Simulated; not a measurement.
# Charge state +1 of V_I in CaI2 (P-3m1)

Wanted: the geometry of V_I at charge +1 in CaI2 (P-3m1), and the states that it brings. We take a cell of 54 host atoms with 1 I taken out.

Main program and level: unnamed code; plane-wave PAW DFT, PBEsol and PBEsol with spin-orbit coupling; relaxation and single points of a defect supercell at fixed charge in a uniform background.

**1. Set-up**

The cell holds 53 atoms: 18 Ca and 35 I. Its edges and angles: a = 13.280 Å, b = 13.280 Å, c = 14.289 Å, α = 90.0°, β = 90.0°, γ = 120.0°. It derives from CaI2 (space group P-3m1). Nearest the centre at fractional (0.556, 0.444, 0.376): Ca45 at 3.11 Å, Ca27 at 3.11 Å, Ca51 at 3.11 Å, I46 at 4.36 Å, I23 at 4.36 Å, I28 at 4.36 Å, I43 at 4.43 Å, I20 at 4.43 Å. The cell carries charge +1.

As a file:

```xyz
53
Lattice="13.2795 0.0000 0.0000 -6.6398 11.5004 0.0000 0.0000 0.0000 14.2886" Properties=species:S:1:pos:R:3 pbc="T T T"
Ca    0.0000    0.0000    0.0000
I     0.0000    2.5556    1.7655
I     2.2133    1.2778    5.3788
Ca    0.0000    0.0000    7.1443
I     0.0000    2.5556    8.9098
I     2.2133    1.2778   12.5231
Ca   -2.2133    3.8335    0.0000
I    -2.2133    6.3891    1.7655
I     0.0000    5.1113    5.3788
Ca   -2.2133    3.8335    7.1443
I    -2.2133    6.3891    8.9098
I     0.0000    5.1113   12.5231
Ca   -4.4265    7.6669    0.0000
I    -4.4265   10.2226    1.7655
I    -2.2133    8.9448    5.3788
Ca   -4.4265    7.6669    7.1443
I    -4.4265   10.2226    8.9098
I    -2.2133    8.9448   12.5231
Ca    4.4265    0.0000    0.0000
I     4.4265    2.5556    1.7655
I     6.6398    1.2778    5.3788
Ca    4.4265    0.0000    7.1443
I     4.4265    2.5556    8.9098
I     6.6398    1.2778   12.5231
Ca    2.2133    3.8335    0.0000
I     2.2133    6.3891    1.7655
Ca    2.2133    3.8335    7.1443
I     2.2133    6.3891    8.9098
I     4.4265    5.1113   12.5231
Ca    0.0000    7.6669    0.0000
I     0.0000   10.2226    1.7655
I     2.2133    8.9448    5.3788
Ca    0.0000    7.6669    7.1443
I     0.0000   10.2226    8.9098
I     2.2133    8.9448   12.5231
Ca    8.8530    0.0000    0.0000
I     8.8530    2.5556    1.7655
I    11.0663    1.2778    5.3788
Ca    8.8530    0.0000    7.1443
I     8.8530    2.5556    8.9098
I    11.0663    1.2778   12.5231
Ca    6.6398    3.8335    0.0000
I     6.6398    6.3891    1.7655
I     8.8530    5.1113    5.3788
Ca    6.6398    3.8335    7.1443
I     6.6398    6.3891    8.9098
I     8.8530    5.1113   12.5231
Ca    4.4265    7.6669    0.0000
I     4.4265   10.2226    1.7655
I     6.6398    8.9448    5.3788
Ca    4.4265    7.6669    7.1443
I     4.4265   10.2226    8.9098
I     6.6398    8.9448   12.5231
```

Known beforehand: the electronic dielectric constant, (3.92, 3.92, 3.49), and the static one, (6.75, 6.75, 4.08), from a response run on this crystal (DFPT, PBEsol) at that run's own cell.

The cell's shortest repeat is 13.3 Å.

**2. Geometry, PBEsol**

Each atom starts 0.05 Å or so off its site in a random direction: a symmetric start keeps its symmetry, and would miss off-centre moves and Jahn–Teller distortions. Forces are taken at the zone centre alone. The cell holds 1 electron fewer than the neutral one, with a uniform background that keeps it neutral on the whole.

qp1.relax/input.yaml

```yaml
crystal:
  lattice:
    - [4.42650972, 3.0e-08, 0.0]
    - [-2.21325488, 3.83346985, 0.0]
    - [0.0, 0.0, 7.14429217]
  atoms:
    - { symbol: Ca, position: [0.0, 0.0, 0.0] }
    - { symbol: I, position: [0.333333, 0.666667, 0.24712] }
    - { symbol: I, position: [0.666667, 0.333333, 0.75288] }
  supercell: [3, 3, 2]
  defects: [{ vacancy: 26 }]
total_charge: 1
basis:
  ecutwfc: 420
  xc_grid: 2
hamiltonian:
  xc: pbesol
  pseudopotentials: { kind: paw, paw: { folder: soft_1 }, xc_functional: pbe }
kpoints:
  mp_grid: { grid: [1, 1, 1] }
scf:
  occupations: { method: fixed }
  max_iter: 60
output:
  forces: true
  charged_corrections:
    epsilon: [3.92, 3.92, 3.49]
    static_epsilon: [6.75, 6.75, 4.08]
    defect_position: [0.555556, 0.444444, 0.37644]
relax:
  f_tol: 0.02
  max_steps: 60
  random_displacement: { amplitude: 0.05, seed: 8527 }
checkpoint:
  write: "../qp1.relax.run"
  compress: false
  write_wavefunctions: true
  write_every: 100000
```

On the command line:

```sh
$ dft run input.yaml --threads 5 --pin off --max-ram 65945MiB --backend cuda --events-out ev --progress --plain --runs-dir out
```

Numbers of over 12 decimals in the logs are rounded to 6 here.

Log:

```text
[... repeated set-up lines and file paths are left out, and long positions are rounded to six places ...]
Engine: dft, x86_64-unknown-linux-gnu
Pseudopotentials: kind: paw
Pseudopotential: Ca, paw, valence charge 10, recommended cutoff 420 eV (normal), soft_1/Ca.paw
Pseudopotential: I, paw, valence charge 17, recommended cutoff 420 eV (normal), soft_1/I.paw
Functional definition: PBEsol
  exchange = pbesol_x
  correlation = pbesol_c
device memory: the entry about to start is reckoned to put 4.8 GiB on a device that reports 22.4 GiB free
GPU FFT provider: cuFFT
GPU libraries: cuBLAS 13.8.2, cuFFT 12.4.0, cuSOLVER 12.3.4
Crystal: 53 atoms, lattice volume = 2182.153 Å³
Basis set: ecut = 420 eV, 42707 PW (Γ), exchange–correlation on 180×180×192 points (8 copies of the dense FFT grid, shifted against one another)
Bands: 465, of which v1, the nominal top of the filled ones, is band 387 counted from 1 (386 counted from 0)
Symmetry: 1 space group operations
k-points: 1
Non-local potential: Ca, projectors of the file, l = 0: 3, l = 1: 2, l = 2: 2
Non-local potential: I, projectors of the file, l = 0: 2, l = 1: 2, l = 2: 2, l = 3: 1
PAW form: soft (Blöchl's): semilocal exchange-correlation on the pseudo side does not see the compensation charge
PAW frozen core: Ca, regenerated for the run's functional, and the local potential with it (the file was generated under x = pbe(κ = 0.804, μ = 0.219515), c = pbe(β = 0.066725))
PAW frozen core: I, regenerated for the run's functional, and the local potential with it (the file was generated under x = pbe(κ = 0.804, μ = 0.219515), c = pbe(β = 0.066725))
PAW one-centre angular grid: Ca, 110 points (default); XC on 64 Gauss nodes
PAW one-centre angular grid: I, 590 points (default); XC on 64 Gauss nodes
Initial density: superposition of atomic densities (chi_scale 0.1, normalization cell), built separately for each of the 2 bonded fragments (scf.initial_density.interfragment_charge_transfer: auto; true builds it for the cell as a whole; [...]
Initial wavefunctions: pseudopotential atomic-orbital guess
GPU buffer pool allocated for 777600 grid points (all kernels)
GPU transforms: local potential and band sums: pruned to the plane-wave sphere, on 90×90×96
Functional: x = pbesol(κ = 0.804, μ = 0.123457), c = pbesol(β = 0.046)
SCF iter   1: F=—  HF=-292594.673011 eV  |F-HF|=—  |Δ(HF+E_count)|=         —  Δρ=7.81e-2  dr2=4.91e2  ethr=3.10e-3  ⟨swp⟩=11.0  Hψ=1610  notcnv=0  defer=76
preconditioner: auto → Resta (q_TF=auto, 2.295 Å⁻¹)  ε∞=4.3  [insulator: Δε(μ)=0.410 eV  Ē_g=7.329 eV  n_scr=442 (ndim 8)  ℏωp=13.3 eV  f_vac=0.098  ε∞_Penn≈4.3]
SCF iter   2: F=—  HF=-292511.154661 eV  |F-HF|=—  |Δ(HF+E_count)|=    8.35e1  Δρ=1.34e-2  dr2=6.58e0  ethr=3.10e-3  ⟨swp⟩=8.0  Hψ=1685  notcnv=0  defer=76
SCF iter   3: F=—  HF=-292510.642789 eV  |F-HF|=—  |Δ(HF+E_count)|=   5.12e-1  Δρ=7.62e-3  dr2=2.34e0  ethr=8.50e-4  ⟨swp⟩=5.0  Hψ=727  notcnv=0  defer=76
SCF iter   4: F=—  HF=-292510.459953 eV  |F-HF|=—  |Δ(HF+E_count)|=   1.83e-1  Δρ=1.62e-3  dr2=1.92e-1  ethr=3.03e-4  ⟨swp⟩=4.0  Hψ=599  notcnv=0  defer=78
SCF iter   5: F=—  HF=-292510.484241 eV  |F-HF|=—  |Δ(HF+E_count)|=   2.43e-2  Δρ=6.13e-4  dr2=2.65e-2  ethr=2.48e-5  ⟨swp⟩=12.0  Hψ=735  notcnv=0  defer=76
SCF iter   6: F=—  HF=-292510.503274 eV  |F-HF|=—  |Δ(HF+E_count)|=   1.90e-2  Δρ=2.13e-4  dr2=3.51e-3  ethr=3.42e-6  ⟨swp⟩=4.0  Hψ=717  notcnv=0  defer=76
SCF iter   7: F=—  HF=-292510.512639 eV  |F-HF|=—  |Δ(HF+E_count)|=   9.37e-3  Δρ=7.98e-5  dr2=4.31e-4  ethr=4.54e-7  ⟨swp⟩=5.0  Hψ=715  notcnv=0  defer=76
SCF iter   8: F=—  HF=-292510.514218 eV  |F-HF|=—  |Δ(HF+E_count)|=   1.58e-3  Δρ=3.82e-5  dr2=1.03e-4  ethr=5.57e-8  ⟨swp⟩=4.0  Hψ=953  notcnv=0  defer=76
SCF iter   9: F=—  HF=-292510.514546 eV  |F-HF|=—  |Δ(HF+E_count)|=   3.28e-4  Δρ=1.37e-5  dr2=1.21e-5  ethr=1.33e-8  ⟨swp⟩=4.0  Hψ=879  notcnv=0  defer=76
SCF iter  10: F=-292510.514584 eV  HF=-292510.514582 eV  |F-HF|=2.11e-6  |Δ(HF+E_count)|=   3.59e-5  Δρ=4.31e-6  dr2=8.18e-7  ethr=1.29e-9  ⟨swp⟩=5.0  Hψ=1451  notcnv=0
SCF 1 converged in 10 iterations: F = -292510.514584 eV  dr2 = 8.18e-7
  greatest PAW one-centre occupation: 0.999 electrons in one spin orbital (limit 2), on the I atom at site 27 (counted from 0), in its partial waves of l = 2
relax step   1: F+E_penalty+E_count = -292510.51458437 eV  Δ(F+E_penalty+E_count) = +0.000e0 eV  max|allowed force component| = 9.531e-1 eV/Å  Δτ_max = 0.0000 Å  (10 SCF iters, dr2 threshold 1.00e-5 eV, accepted)
[... the SCF cycles and remarks between the steps are left out from here to the last step ...]
relax step   2: F+E_penalty+E_count = -292511.13988519 eV  Δ(F+E_penalty+E_count) = -6.253e-1 eV  max|allowed force component| = 2.398e-1 eV/Å  Δτ_max = 0.1946 Å  (6 SCF iters, dr2 threshold 5.68e-5 eV, accepted)
relax step   3: F+E_penalty+E_count = -292511.26385517 eV  Δ(F+E_penalty+E_count) = -1.240e-1 eV  max|allowed force component| = 6.188e-2 eV/Å  Δτ_max = 0.1257 Å  (7 SCF iters, dr2 threshold 3.59e-6 eV, accepted)
relax step   4: F+E_penalty+E_count = -292511.27030135 eV  Δ(F+E_penalty+E_count) = -6.446e-3 eV  max|allowed force component| = 4.168e-2 eV/Å  Δτ_max = 0.0646 Å  (8 SCF iters, accepted)
SCF iter   1: F=—  HF=-292511.270784 eV  |F-HF|=—  |Δ(HF+E_count)|=         —  Δρ=4.71e-4  dr2=6.92e-3  ethr=1.08e-5  ⟨swp⟩=7.0  Hψ=965  notcnv=0  defer=76
SCF iter   2: F=—  HF=-292511.268933 eV  |F-HF|=—  |Δ(HF+E_count)|=   1.85e-3  Δρ=1.99e-4  dr2=1.02e-3  ethr=8.95e-7  ⟨swp⟩=2.0  Hψ=713  notcnv=0  defer=75
SCF iter   3: F=—  HF=-292511.268913 eV  |F-HF|=—  |Δ(HF+E_count)|=   1.99e-5  Δρ=5.17e-5  dr2=6.01e-5  ethr=1.32e-7  ⟨swp⟩=2.0  Hψ=586  notcnv=0  defer=75
SCF iter   4: F=—  HF=-292511.271539 eV  |F-HF|=—  |Δ(HF+E_count)|=   2.63e-3  Δρ=8.60e-6  dr2=2.72e-6  ethr=7.77e-9  ⟨swp⟩=2.0  Hψ=604  notcnv=0  defer=72
SCF iter   5: F=—  HF=-292511.271540 eV  |F-HF|=—  |Δ(HF+E_count)|=   1.08e-6  Δρ=3.05e-6  dr2=4.24e-7  ethr=3.52e-10  ⟨swp⟩=2.0  Hψ=606  notcnv=0  defer=72
SCF iter   6: F=-292511.271540 eV  HF=-292511.271540 eV  |F-HF|=2.81e-8  |Δ(HF+E_count)|=   3.20e-7  Δρ=8.26e-7  dr2=4.46e-8  ethr=1.29e-11  ⟨swp⟩=5.0  Hψ=1443  notcnv=0
SCF 5 converged in 6 iterations: F = -292511.271540 eV  dr2 = 4.46e-8
relax step   5: F+E_penalty+E_count = -292511.27154014 eV  Δ(F+E_penalty+E_count) = -1.239e-3 eV  max|allowed force component| = 1.239e-2 eV/Å  Δτ_max = 0.0145 Å  (6 SCF iters, accepted)
NSCF: frozen V_eff on 1 k-points
the search or the solves at the SCF's close may have found levels that the self-consistency loop had missed (the run counts none). By its estimate they hold under 1e-12 electrons; where the run keeps them, the occupations were computed again with them
the band table was solved once a step of the walk had ended and its energy, with any forces and stress, was formed, with the checks that follow a solve (2809 applications of the Hamiltonian). They found nothing against the state; [...]
SCF converged after 6 iterations
Free energy (F): -292511.271540 eV
Harris-Foulkes:  -292511.271540 eV  (|F-HF|=2.81e-8)
Internal energy: -292511.271540 eV  (E = F + TS)
E sigma→0 (E₀):  -292511.271540 eV
Fermi energy:    3.914582 eV
--- Per-component energies (eV) ---
  E_band       = -16862.213775
  E_kinetic    = 10150.016478
  E_local      = -99622.225986  (includes V_loc(G=0)·N_el)
  E_nonlocal   = 5786.819098
  E_hartree    = 43211.523906
  E_xc         = -6023.608351
  E_vxc        = -6716.505949  (∫ρ·V_xc dr)
  E_paw        = -179855.568233  (= ΣΔE_a)
  E_vpaw       = -12883.273890  (= ΣTr[D̂ρ^β])
  E_aug_tail   = -0.087245  (compensation charges beyond the density's cutoff)
  E_ewald      = -66174.704265
  E_core_change = 16.563056  (= ΣΔE_core)
  E_smearing   = -0.000000  (= −TS)
  E_closure    = 0.000000  (closes the sum)
  E_deformation_potential = 10.963427  (in the stress; not in F)
  Σ components = -292511.271540   (vs F -292511.271540, Δ=0.00e0)
--- Forces (eV/Å), atoms counted from 1 ---
  atom   1  Ca    -0.00024529    -0.00015660    -0.00439585
  atom   2  I     -0.00071207    -0.00084881     0.00193555
  [... 17 atoms left out ...]
  atom  20  I      0.00003320    -0.00092104     0.00135122
  [... 2 atoms left out ...]
  atom  23  I     -0.00032040    -0.00130192    -0.00282561
  [... 2 atoms left out ...]
  atom  26  I     -0.00048486    -0.00014330     0.00178977
  atom  27  Ca    -0.00451350    -0.00325747     0.01205846
  atom  28  I     -0.00117298     0.00071175    -0.00297405
  [... 14 atoms left out ...]
  atom  43  I      0.00032042     0.00021980     0.00157891
  atom  44  I     -0.00024828     0.00060826    -0.00176782
  atom  45  Ca     0.00403367    -0.00112738     0.01078174
  atom  46  I      0.00097536     0.00064607    -0.00258422
  [... 4 atoms left out ...]
  atom  51  Ca    -0.00094754     0.00523407     0.01239551
  [... 2 atoms left out ...]
  max |Σ_I F_I| component: 5.06e-5 eV/Å
--- Charged-cell corrections in eV (Makov–Payne, q = +1.000 e, ε = [6.750, 6.750, 4.080]) ---
  F (periodic)     = -292511.271540  (uncorrected; the corrections below are reported, never added to it)
  E_corr1          = +0.262354  (monopole, q²α_M/2ε̄L, of the cell on which ε is isotropic)
  F Makov-Payne    = -292511.009186  (F + E_corr1; no measured alignment; for a localised charge, not one spread in a band: unchecked)
  no potential alignment in this run, which stands beside a crystal: run the host's input off dft write-host-input, and read the two finished runs by dft place-levels (neither reads a slab, a wire or a sheet, whose cell leaves a vacuum)
--- Band table (eV) ---
  k-point 0: bands = ["-39.7866", "-39.7864", "-39.7861", "-39.7846", [... 457 left out ...] "9.5925", "9.6375", "9.6376", "9.6643"]
--- Relaxed structure (5 steps of the walk, 5 accepted, 0 SCFs on fresh bases) ---
  F+E_penalty+E_count = -292511.27154014 eV   max|allowed force component| = 1.239e-2 eV/Å
  atoms:
    - { symbol: Ca, position: [0.000271, 0.000180, 0.000479] }
    - { symbol: I, position: [0.111737, 0.222902, 0.123234] }
    [... 17 atoms left out ...]
    - { symbol: I, position: [0.444797, 0.223112, 0.123066] }
    [... 2 atoms left out ...]
    - { symbol: I, position: [0.447915, 0.229346, 0.615139] }
    [... 2 atoms left out ...]
    - { symbol: I, position: [0.444780, 0.555698, 0.122989] }
    - { symbol: Ca, position: [0.309008, 0.320938, 0.510333] }
    - { symbol: I, position: [0.447967, 0.551450, 0.615084] }
    [... 14 atoms left out ...]
    - { symbol: I, position: [0.777379, 0.555649, 0.123022] }
    - { symbol: I, position: [0.884646, 0.441227, 0.376444] }
    - { symbol: Ca, position: [0.678368, 0.320847, 0.510308] }
    - { symbol: I, position: [0.769988, 0.551409, 0.615008] }
    [... 4 atoms left out ...]
    - { symbol: Ca, position: [0.678410, 0.690291, 0.510185] }
    [... 2 atoms left out ...]
```

Elapsed: 9.8 s, on 1 × NVIDIA H100 80GB HBM3 with 5 threads of AMD EPYC 7R13 (Zen 3), shared host; peak memory 1.7 GiB.

Relaxation path:

```
step  energy less that of the first step (eV)  largest force component (eV/Å)
   1                                   0.0000                          0.9531
   2                                  -0.6253                          0.2398
   3                                  -0.7493                          0.0619
   4                                  -0.7557                          0.0417
   5                                  -0.7570                          0.0124
```

The atoms that moved most (Å, from the sites as typed, ahead of the random displacement):

```
atom      dx      dy      dz  length
Ca45   0.240  -0.143   0.146   0.315
Ca27  -0.240  -0.142   0.146   0.315
Ca51   0.000   0.272   0.144   0.308
  I5  -0.125  -0.077   0.110   0.183
 I40   0.125  -0.079   0.108   0.183
 I52  -0.001   0.140   0.107   0.176
 I46  -0.075  -0.047  -0.123   0.152
 I28   0.075  -0.047  -0.122   0.151
```

The largest force component ends at 0.0124 eV/Å, within the tolerance of 0.02 eV/Å. The energy fell by 0.76 eV, counted from the randomly displaced start.

Neighbours of the ideal centre at the end:

```
atom  distance (Å)
Ca51         3.413
Ca45         3.419
Ca27         3.420
 I46         4.207
 I28         4.209
 I23         4.213
 I32         4.388
 I50         4.388
 I44         4.392
  I9         4.394
 I21         4.395
  I3         4.397
 I20         4.426
 I43         4.429
 I26         4.431
```

[end of part 1 of 2]

[Logs are printed without paths, hosts, clocks, repeated set-up lines and the standing remarks that a program may print on its own settings, such as how far it seeks lower states.]

[Hosts, paths, dates, database ids (printed as entryN), source tags and the programs' standing remarks are cut or masked in the printed files.]

[A defect's name tells the site on which it was built; relaxed atoms can leave that site.]

[For some hosts the program warned that the k-mesh of the response run may be too coarse for force constants and the static dielectric constant; such warnings are not shown here.]
